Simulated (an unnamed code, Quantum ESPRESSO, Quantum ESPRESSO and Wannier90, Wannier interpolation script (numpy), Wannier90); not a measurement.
# Tc: intrinsic spin Hall effect

Aim: the intrinsic spin Hall conductivity of Tc and its change with filling.

Main program and level: Quantum ESPRESSO and Wannier90; PBE, plane waves, spinors with spin–orbit coupling; Wannier interpolation.

**1. Set-up**

The structure is hexagonal, space group P6_3/mmc (No. 194). The conventional cell has a = 2.740 Å, b = 2.740 Å, c = 4.398 Å, α = 90.00°, β = 90.00°, γ = 120.00°. Nearest to Tc lie 12 Tc at 2.71 to 2.74 Å.

The cell is taken from the Crystallography Open Database. 

**2. The state with spin–orbit coupling**

A spin Hall current needs spin–orbit coupling here, so the states are spinors from the start. The run fixes the density and the energy scale for the windows of the Wannier step.

File scf.in:

```
&control
  calculation = 'scf', prefix = 'w', outdir = './tmp', pseudo_dir = './pseudo'
/
&system
  ibrav = 0, nat = 2, ntyp = 1
  ecutwfc = 71
  occupations = 'smearing', smearing = 'fd', degauss = 0.003675
  nbnd = 55
  noncolin = .true., lspinorb = .true.
/
&electrons
  conv_thr = 1e-09, mixing_beta = 0.4, mixing_mode = 'plain', electron_maxstep = 100
/
CELL_PARAMETERS angstrom
 2.74000000 0.00000000 0.00000000
 -1.37000000 2.37290961 0.00000000
 0.00000000 0.00000000 4.39800000
ATOMIC_SPECIES
 Tc 1.0 Tc.upf
ATOMIC_POSITIONS crystal
 Tc 0.33333333 0.66666667 0.25000000
 Tc 0.66666667 0.33333333 0.75000000
K_POINTS automatic
 9 9 5 0 0 0
```

The run is started by

```sh
$ OMP_NUM_THREADS=1 mpirun -n 2 pw.x -nk 2 -in scf.in > scf.out
```

Log:

```text
[excerpt: banner, timings and solver notes left out]
Program PWSCF v.7.5 starts
     bravais-lattice index     =            0
     lattice parameter (alat)  =       5.1778  a.u.
     unit-cell volume          =     192.9672 (a.u.)^3
     number of atoms/cell      =            2
     number of atomic types    =            1
     number of electrons       =        30.00
     number of Kohn-Sham states=           55
     kinetic-energy cutoff     =      71.0000  Ry
     charge density cutoff     =     284.0000  Ry
     scf convergence threshold =      1.0E-09
     mixing beta               =       0.4000
     number of iterations used =            8  plain     mixing
     Exchange-correlation= PBE
                           (   1   4   3   4   0   0   0)
     Non magnetic calculation with spin-orbit
     celldm(1)=   5.177850  celldm(2)=   0.000000  celldm(3)=   0.000000
     celldm(4)=   0.000000  celldm(5)=   0.000000  celldm(6)=   0.000000
     crystal axes: (cart. coord. in units of alat)
               a(1) = (   1.000000   0.000000   0.000000 )
               a(2) = (  -0.500000   0.866025   0.000000 )
               a(3) = (   0.000000   0.000000   1.605109 )
     reciprocal axes: (cart. coord. in units 2 pi/alat)
               b(1) = (  1.000000  0.577350 -0.000000 )
               b(2) = (  0.000000  1.154701  0.000000 )
               b(3) = (  0.000000 -0.000000  0.623010 )
     PseudoPot. # 1 for Tc read from file:
     ./pseudo/Tc.upf
     Pseudo is Norm-conserving + core correction, Zval = 15.0
     Generated using ONCVPSP code by D. R. Hamann
     atomic species   valence    mass     pseudopotential
     Tc               15.00     1.00000     Tc( 1.00)
     24 Sym. Ops., with inversion, found (12 have fractional translation)
   Cartesian axes
     site n.     atom                  positions (alat units)
         1        Tc     tau(   1) = (  -0.0000000   0.5773503   0.4012774  )
         2        Tc     tau(   2) = (   0.5000000   0.2886751   1.2038321  )
     number of k points=    36  Fermi-Dirac smearing, width (Ry)=  0.0037
                       cart. coord. in units 2pi/alat
        k(    1) = (   0.0000000   0.0000000   0.0000000), wk =   0.0024691
        k(    2) = (   0.0000000   0.0000000   0.1246021), wk =   0.0049383
        k(    3) = (   0.0000000   0.0000000   0.2492042), wk =   0.0049383
        k(    4) = (   0.0000000   0.1283001   0.0000000), wk =   0.0148148
        k(    5) = (   0.0000000   0.1283001   0.1246021), wk =   0.0296296
        k(    6) = (   0.0000000   0.1283001   0.2492042), wk =   0.0296296
        k(    7) = (   0.0000000   0.2566001   0.0000000), wk =   0.0148148
[... cut ...]
   -15.3843 -15.3843 -15.3395 -15.3395 -15.1611 -15.1611 -15.0915 -15.0915
    17.8566  17.8566  19.2237  19.2237  19.2749  19.2749  19.7376  19.7376
    20.6874  20.6874  20.7749  20.7749  22.5954  22.5954  24.8789  24.8789
    24.9951  24.9951  25.3321  25.3321  30.6330  30.6330  30.6529  30.6529
    30.7121  30.7121  37.2644  37.2644  38.5177  38.5177  38.5760  38.5760
    38.8366  38.8366  38.9080  38.9080  38.9186  38.9186  47.2368
          k = 0.3333 0.5774 0.1246 (  1947 PWs)   bands (ev):
   -43.8806 -43.8806 -43.8806 -43.8806 -18.1582 -18.1582 -18.1498 -18.1498
   -15.4896 -15.4896 -15.3201 -15.3201 -15.1415 -15.1415 -14.9998 -14.9998
    18.1706  18.1706  19.0501  19.0501  19.1061  19.1061  19.7551  19.7551
    20.7524  20.7524  20.7918  20.7918  22.4895  22.4895  24.3638  24.3638
    25.0454  25.0454  25.0993  25.0993  30.9578  30.9578  31.0234  31.0234
    31.6847  31.6847  36.3475  36.3475  36.6308  36.6308  36.7751  36.7751
    39.8632  39.8632  41.0603  41.0603  41.1579  41.1579  46.9040
          k = 0.3333 0.5774 0.2492 (  1950 PWs)   bands (ev):
   -43.8805 -43.8805 -43.8805 -43.8805 -18.1808 -18.1808 -18.1527 -18.1527
   -15.5800 -15.5800 -15.3296 -15.3296 -15.1107 -15.1107 -14.8912 -14.8912
    18.7970  18.7970  18.8496  18.8496  18.9527  18.9527  19.6173  19.6173
    20.8348  20.8348  20.8527  20.8527  22.3813  22.3813  22.9526  22.9526
    25.2098  25.2098  25.2370  25.2370  31.7332  31.7332  31.8276  31.8276
    33.5042  33.5042  35.0268  35.0268  35.0291  35.0291  35.1681  35.1681
    42.2341  42.2341  42.8147  42.8147  42.8639  42.8639  44.9947
     the Fermi energy is    22.7137 ev
!    total energy              =    -339.36827664 Ry
     estimated scf accuracy    <          7.7E-11 Ry
     smearing contrib. (-TS)   =      -0.00100485 Ry
     internal energy E=F+TS    =    -339.36727179 Ry
     The total energy is F=E-TS. E is the sum of the following terms:
     one-electron contribution =     -46.03627240 Ry
     hartree contribution      =      44.42644397 Ry
     xc contribution           =     -54.40348830 Ry
     ewald contribution        =    -283.35395506 Ry
     convergence has been achieved in   8 iterations
     XML data file, charge density, pseudopotentials, collected wavefunctions
     Called by init_run:
     Called by electrons:
     Called by c_bands:
     Called by *egterg:
     Called by h_psi:
                                        0.00s GPU  (     642 calls)
     General routines
     Parallel routines
=------------------------------------------------------------------------------=
   JOB DONE.
=------------------------------------------------------------------------------=
=------------------------------------------------------------------------------=
   JOB DONE.
=------------------------------------------------------------------------------=
```

The job ended after 60 s (2 MPI ranks of Arm Neoverse V1, shared host; 2 min of CPU time).

This step gave:

```
Fermi energy : 22.71 eV
```

The run, held to time reversal, converged; its Fermi energy lies at 22.71 eV on this program's zero.

**3. States along a path**

A path that lies mostly off the mesh serves as the test of the interpolation.

File bands.in:

```
&control
  calculation = 'bands', prefix = 'w', outdir = './tmp', pseudo_dir = './pseudo', verbosity = 'low'
/
&system
  ibrav = 0, nat = 2, ntyp = 1
  ecutwfc = 71
  occupations = 'smearing', smearing = 'fd', degauss = 0.003675
  nbnd = 55
  noncolin = .true., lspinorb = .true.
/
&electrons
  conv_thr = 1e-09, mixing_beta = 0.4, mixing_mode = 'plain', electron_maxstep = 100, diago_full_acc = .true.
/
CELL_PARAMETERS angstrom
 2.74000000 0.00000000 0.00000000
 -1.37000000 2.37290961 0.00000000
 0.00000000 0.00000000 4.39800000
ATOMIC_SPECIES
 Tc 1.0 Tc.upf
ATOMIC_POSITIONS crystal
 Tc 0.33333333 0.66666667 0.25000000
 Tc 0.66666667 0.33333333 0.75000000
K_POINTS crystal_b
6
 0.00000000 0.00000000 0.00000000 10
 0.50000000 0.00000000 0.00000000 10
 0.33333333 0.33333333 0.00000000 10
 0.00000000 0.00000000 0.00000000 10
 0.00000000 0.00000000 0.50000000 10
 0.50000000 0.00000000 0.50000000 10
```

The run is started by

```sh
$ OMP_NUM_THREADS=1 mpirun -n 2 pw.x -nk 2 -in bands.in > bands.out
```

Log:

```text
[excerpt: banner, timings and solver notes left out]
[banner, memory and clock lines left out]
     bravais-lattice index     =            0
     lattice parameter (alat)  =       5.1778  a.u.
     unit-cell volume          =     192.9672 (a.u.)^3
     number of atoms/cell      =            2
     number of atomic types    =            1
     number of electrons       =        30.00
     number of Kohn-Sham states=           55
     kinetic-energy cutoff     =      71.0000  Ry
     charge density cutoff     =     284.0000  Ry
     Exchange-correlation= PBE
[...]
-43.8982 -43.8982 -43.8982 -43.8982 -18.1563 -18.1563 -18.1563 -18.1563
   -15.4524 -15.4524 -15.4524 -15.4524 -14.8739 -14.8739 -14.8739 -14.8739
    17.3160  17.3160  17.3160  17.3160  18.9295  18.9295  18.9295  18.9295
    22.7600  22.7600  22.7600  22.7600  24.0540  24.0540  24.0540  24.0540
    25.8328  25.8328  25.8328  25.8328  27.0084  27.0084  27.0084  27.0084
    34.0662  34.0662  34.0662  34.0662  39.0863  39.0863  39.0863  39.0863
    40.4001  40.4001  40.4001  40.4001  44.3104  44.3104  44.3104
     XML data file, pseudopotentials, collected wavefunctions
                                        0.00s GPU  (     978 calls)
                                        0.00s GPU  (     978 calls)
```

It took 67 s on 2 MPI ranks.

**4. Non-self-consistent run**

This interface needs every point of a uniform mesh, without symmetry, and many empty states for the outer window.

File nscf.in:

```
&control
  calculation = 'nscf', prefix = 'w', outdir = './tmp', pseudo_dir = './pseudo', verbosity = 'low'
/
&system
  ibrav = 0, nat = 2, ntyp = 1
  ecutwfc = 71
  occupations = 'smearing', smearing = 'fd', degauss = 0.003675
  nbnd = 90
  noncolin = .true., lspinorb = .true.
  nosym = .true., noinv = .true.
/
&electrons
  conv_thr = 1e-09, mixing_beta = 0.4, mixing_mode = 'plain', electron_maxstep = 100, diago_full_acc = .true.
/
CELL_PARAMETERS angstrom
 2.74000000 0.00000000 0.00000000
 -1.37000000 2.37290961 0.00000000
 0.00000000 0.00000000 4.39800000
ATOMIC_SPECIES
 Tc 1.0 Tc.upf
ATOMIC_POSITIONS crystal
 Tc 0.33333333 0.66666667 0.25000000
 Tc 0.66666667 0.33333333 0.75000000
K_POINTS crystal
108
 0.0000000000 0.0000000000 0.0000000000 0.00925926
 0.0000000000 0.0000000000 0.3333333333 0.00925926
 0.0000000000 0.0000000000 0.6666666667 0.00925926
 ... (the rest of the uniform mesh)
```

The run is started by

```sh
$ OMP_NUM_THREADS=1 mpirun -n 2 pw.x -nk 2 -in nscf.in > nscf.out
```

Log:

```text
[excerpt: banner, timings and solver notes left out]
[banner, memory and clock lines left out]
     bravais-lattice index     =            0
     lattice parameter (alat)  =       5.1778  a.u.
     unit-cell volume          =     192.9672 (a.u.)^3
     number of atoms/cell      =            2
     number of atomic types    =            1
     number of electrons       =        30.00
     number of Kohn-Sham states=           90
     kinetic-energy cutoff     =      71.0000  Ry
     charge density cutoff     =     284.0000  Ry
[...]
Dense  grid:    15597 G-vectors     FFT dimensions: (  27,  27,  45)
     The potential is recalculated from file :
     ./tmp/w.save/charge-density
     Starting wfcs are   40 randomized atomic wfcs +   50 random wfcs
     Band Structure Calculation
     End of band structure calculation
     Number of k-points >= 100: set verbosity='high' to print the bands.
     the Fermi energy is    22.6256 ev
     (compare with:    22.7137 eV, computed in scf)
     XML data file, pseudopotentials, collected wavefunctions
                                        0.00s GPU  (    1966 calls)
                                        0.00s GPU  (    1966 calls)
```

Elapsed: 4.9 min, on 2 MPI ranks.

**5. The interface to Wannier90**

Overlaps between neighbouring points give spreads and the position operator; the spin matrices serve the spin current.

File pw2wan.in:

```
&inputpp
  outdir = './tmp', prefix = 'w', seedname = 'w'
  write_mmn = .true., write_amn = .true., write_spn = .true., spn_formatted = .true.
/
```

The run is started by

```sh
$ OMP_NUM_THREADS=1 mpirun -n 2 pw2wannier90.x -in pw2wan.in > pw2wannier90.out
```

Log:

```text
[excerpt: banner, timings and solver notes left out]
[banner, memory and clock lines left out]
     Reading nscf_save data
     ./tmp/w.save/
     IMPORTANT: XC functional enforced from input :
     Exchange-correlation= PBE
                           (   1   4   3   4   0   0   0)
     Any further DFT definition will be discarded
     Please, verify this is what you really want
     Reading collected, re-writing distributed wavefunctions
      Spin CASE ( non-collinear )
  Wannier mode is: standalone
  -----------------
  *** Reading nnkp
  -----------------
[...]
-0.000005    0.577353    0.401277  1  1  1    1.000000
[... cut ...]
  *** Compute  A projections
  Number of local k points =      108
  AMN calculated
  ---------------
  *** Compute  M
  ---------------
  Number of local k points =      108
  MMN calculated
  ------------------
  *** Compute  Spin
  ------------------
  Number of local k points =      108
  SPIN calculated
  *** Orbital terms are not computed
  *** SHC terms are not computed
  ----------------
  *** Write bands
  ----------------
  *** Plot info is not printed
  *** Parity info is not printed
  ------------
  *** Stop pp
  ------------
     Internal routines:
     Internal routines:
```

Elapsed: 66 s, on 2 MPI ranks.

**6. Subspace and localisation**

Wannier90 first disentangles the subspace, then fixes the gauge.

File w.win:

```
num_wann = 36
num_bands = 74
exclude_bands = 1-16
dis_win_max = 66.72
dis_froz_max = 25.71
dis_num_iter = 200
dis_conv_tol = 1e-7
dis_mix_ratio = 0.8
num_iter = 200
conv_tol = 1e-6
conv_window = 4
num_print_cycles = 50
guiding_centres = true
spinors = true
spn_formatted = true
write_u_matrices = true
begin projections
f=0.333333,0.666667,0.250000:s;p;d
f=0.666667,0.333333,0.750000:s;p;d
end projections
begin unit_cell_cart
ang
 2.74000000 0.00000000 0.00000000
 -1.37000000 2.37290961 0.00000000
 0.00000000 0.00000000 4.39800000
end unit_cell_cart
begin atoms_frac
Tc 0.33333333 0.66666667 0.25000000
Tc 0.66666667 0.33333333 0.75000000
end atoms_frac
mp_grid = 6 6 3
begin kpoints
 0.0000000000 0.0000000000 0.0000000000
 0.0000000000 0.0000000000 0.3333333333
 0.0000000000 0.0000000000 0.6666666667
 ... (the rest of the uniform mesh)
end kpoints
```

The run is started by

```sh
$ OMP_NUM_THREADS=1 mpirun -n 2 wannier90.x w > wannier90.out
```

Log:

```text
[excerpt: banners, tables of k-points and intermediate centres left out]
                                    SYSTEM
                                    ------
                              Lattice Vectors (Ang)
                    a_1     2.740000   0.000000   0.000000
                    a_2    -1.370000   2.372910   0.000000
                    a_3     0.000000   0.000000   4.398000
                   Unit Cell Volume:      28.59479  (Ang^3)
                        Reciprocal-Space Vectors (Ang^-1)
                    b_1     2.293133   1.323941  -0.000000
                    b_2     0.000000   2.647882   0.000000
                    b_3     0.000000  -0.000000   1.428646
 *----------------------------------------------------------------------------*
 |   Site       Fractional Coordinate          Cartesian Coordinate (Ang)     |
 +----------------------------------------------------------------------------+
 | tc   1   0.33333   0.66667   0.25000   |   -0.00000   1.58194   1.09950    |
 | tc   2   0.66667   0.33333   0.75000   |    1.37000   0.79097   3.29850    |
 *----------------------------------------------------------------------------*
                                ------------
                                K-POINT GRID
[... cut ...]
  WF centre and spread   18  ( -0.027389,  1.450941,  1.103297 )     0.90022255
  WF centre and spread   19  (  0.674858,  0.414070,  3.010923 )     1.24239460
  WF centre and spread   20  (  0.674605,  0.413997,  3.011242 )     1.24251928
  WF centre and spread   21  (  1.735224,  0.456233,  3.745372 )     1.18567961
  WF centre and spread   22  (  1.734765,  0.456117,  3.745479 )     1.18578541
  WF centre and spread   23  (  1.991524,  0.462258,  2.936774 )     1.21739530
  WF centre and spread   24  (  1.991739,  0.462138,  2.936958 )     1.21749414
  WF centre and spread   25  (  1.360225,  1.396283,  2.876838 )     1.19802746
  WF centre and spread   26  (  1.360262,  1.396275,  2.876792 )     1.19805912
  WF centre and spread   27  (  1.373856,  0.784682,  3.223627 )     0.85371159
  WF centre and spread   28  (  1.373885,  0.784642,  3.223494 )     0.85380214
  WF centre and spread   29  (  1.041383,  0.653088,  3.590604 )     1.08186748
  WF centre and spread   30  (  1.041785,  0.653378,  3.590137 )     1.08157301
  WF centre and spread   31  (  1.389739,  1.388606,  3.727855 )     1.19652726
  WF centre and spread   32  (  1.389754,  1.388636,  3.727916 )     1.19660402
  WF centre and spread   33  (  1.364667,  0.639877,  3.286146 )     0.89431502
  WF centre and spread   34  (  1.364702,  0.639901,  3.286130 )     0.89430161
  WF centre and spread   35  (  1.396954,  0.921930,  3.294642 )     0.90008777
  WF centre and spread   36  (  1.396932,  0.921940,  3.294640 )     0.90010376
  Sum of centres and spreads ( 24.660030, 42.712383, 79.163957 )    39.08123865
         Spreads (Ang^2)       Omega I      =    30.778120334
        ================       Omega D      =     0.033038915
                               Omega OD     =     8.270079367
    Final Spread (Ang^2)       Omega Total  =    39.081238616
 Writing checkpoint file w.chk... done
 *---------------------------------------------------------------------------*
 |                               PLOTTING                                    |
 *---------------------------------------------------------------------------*
 *===========================================================================*
 *===========================================================================*
 All done: wannier90 exiting
```

Wannier90's subspace iteration was stopped at its cap, which is common practice; the check of the interpolation is the first test of the model.

Numbers from this step:

```yaml
gauge_invariant_spread: 30.78 Å²
diagonal_spread: 0.03304 Å²
off_diagonal_spread: 8.270 Å²
total_spread: 39.08 Å²
```

(Continued in part 2 of 2.)

[Logs and program files are shortened in this print: banners, set-up blocks, solver, clock and traceback lines can be left out without a mark of their own.]

[Logs are printed without paths, hosts, clocks, repeated set-up lines and the standing remarks that a program may print on its own settings, such as how far it seeks lower states.]

[Hosts, paths, dates, database ids (printed as entryN), source tags and the programs' standing remarks are cut or masked in the printed files.]

[Where a cell is said to come from a database of computed structures, the database is the Materials Project.]

[Lattice constants of own cells that a recipe calls measured were typed without a cited source.]
